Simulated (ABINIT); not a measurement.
In doubt: a PseudoDojo file used here is known to give poor structures and forces, which bears on pressures, cells, forces and phonons.

Cu2O (Cuprite), treated twice.

The database entry behind the starting cell differs from later determinations by our own check (0.1 to 0.3 % short, probably kX units), so it need not match the best structure at ambient conditions.

It takes space group Pn-3m (No. 224, cubic). The conventional cell has a = 4.260 Å, b = 4.260 Å, c = 4.260 Å, α = 90.00°, β = 90.00°, γ = 90.00°. Cu has 2 O at 1.84 Å nearest. Nearest to O lie 4 Cu at 1.84 Å. Farther neighbours and most contacts between anions are not listed.

```xyz
6
Lattice="4.2600 0.0000 0.0000 0.0000 4.2600 0.0000 0.0000 0.0000 4.2600" Properties=species:S:1:pos:R:3 pbc="T T T"
Cu    1.0650    1.0650    1.0650
Cu    1.0650    3.1950    3.1950
Cu    3.1950    3.1950    1.0650
Cu    3.1950    1.0650    3.1950
O     0.0000    0.0000    0.0000
O     2.1300    2.1300    2.1300
```

The cell and positions come from the Crystallography Open Database and are kept as given unless a step says otherwise.

The first (ABINIT, G0W0 on LDA, norm-conserving files, 4×4×4 mesh, 128 bands, screening to 103.4 eV, Godby-Needs plasmon pole) moved the gap on the mesh from 0.51 eV to 1.34 eV.

**Question.** What gap does the second give (ABINIT, evGW0 on LDA, norm-conserving files, 4×4×4 mesh, 128 bands, screening to 103.4 eV, Godby-Needs plasmon pole, carried to self-consistency)?

1.47 eV, that is +0.13 eV from the first. Updating the levels in G widens the gap a little.

The 4×4×4 mesh is coarse for this cell, which bears on the long-range parts of exchange and screening.

A d shell, filled or nearly so, lies near the gap. One-shot GW converges very slowly in bands there, not always from below, and on a semilocal start the gap tends to come out low; starts rich in exact exchange can overshoot instead.

Wall times in the study that this comes from, which may hold more runs than are used here (ABINIT, LDA, Cu2O, 6 atoms, cutoff 38 Ha), all on 4 MPI ranks of Intel Xeon Platinum 8259CL at 2.50GHz (Skylake/Cascade Lake), shared host:

| run | k-mesh | bands | screening cutoff | frequencies | runs | wall time |
| --- | --- | --- | --- | --- | --- | --- |
| SCF | 6×6×6 | – | – | – | 1 | 2.4 min |
| states at fixed density | 4×4×4 | 140 | – | – | 1 | 2.3 min |
| screening | 4×4×4 | 128 | 3.8 Ha | plasmon pole | 1 | 3.8 min |
| G0W0 self-energy | 4×4×4 | 128 | 3.8 Ha | plasmon pole | 1 | 17 s |
| evGW0 self-energy, one cycle | 4×4×4 | 128 | 3.8 Ha | plasmon pole | 4 | 23 to 26 min each |

Each time is that of one step. Some steps read the files of earlier runs, which need not all be listed here.

[Paths, hosts, dates, memory and timing lines, banners, echoed tables and standing remarks are left out of the program output.]

[Logs are printed without paths, hosts, clocks, repeated set-up lines and the standing remarks that a program may print on its own settings, such as how far it seeks lower states.]

[Runs of the session that timed out or met a known fault of the program may be left out.]

[Hosts, paths, dates, database ids (printed as entryN), source tags and the programs' standing remarks are cut or masked in the printed files.]

[G0W0 gaps are taken among the corrected bands and points alone; a level outside them can change the order at an edge.]

[Where the unnamed code stands beside ABINIT at settings called matched, ABINIT's density can come from a denser mesh and the files from another edition; pairs whose starting gaps differed by over 0.03 eV were left out, so agreement reads better than it is.]
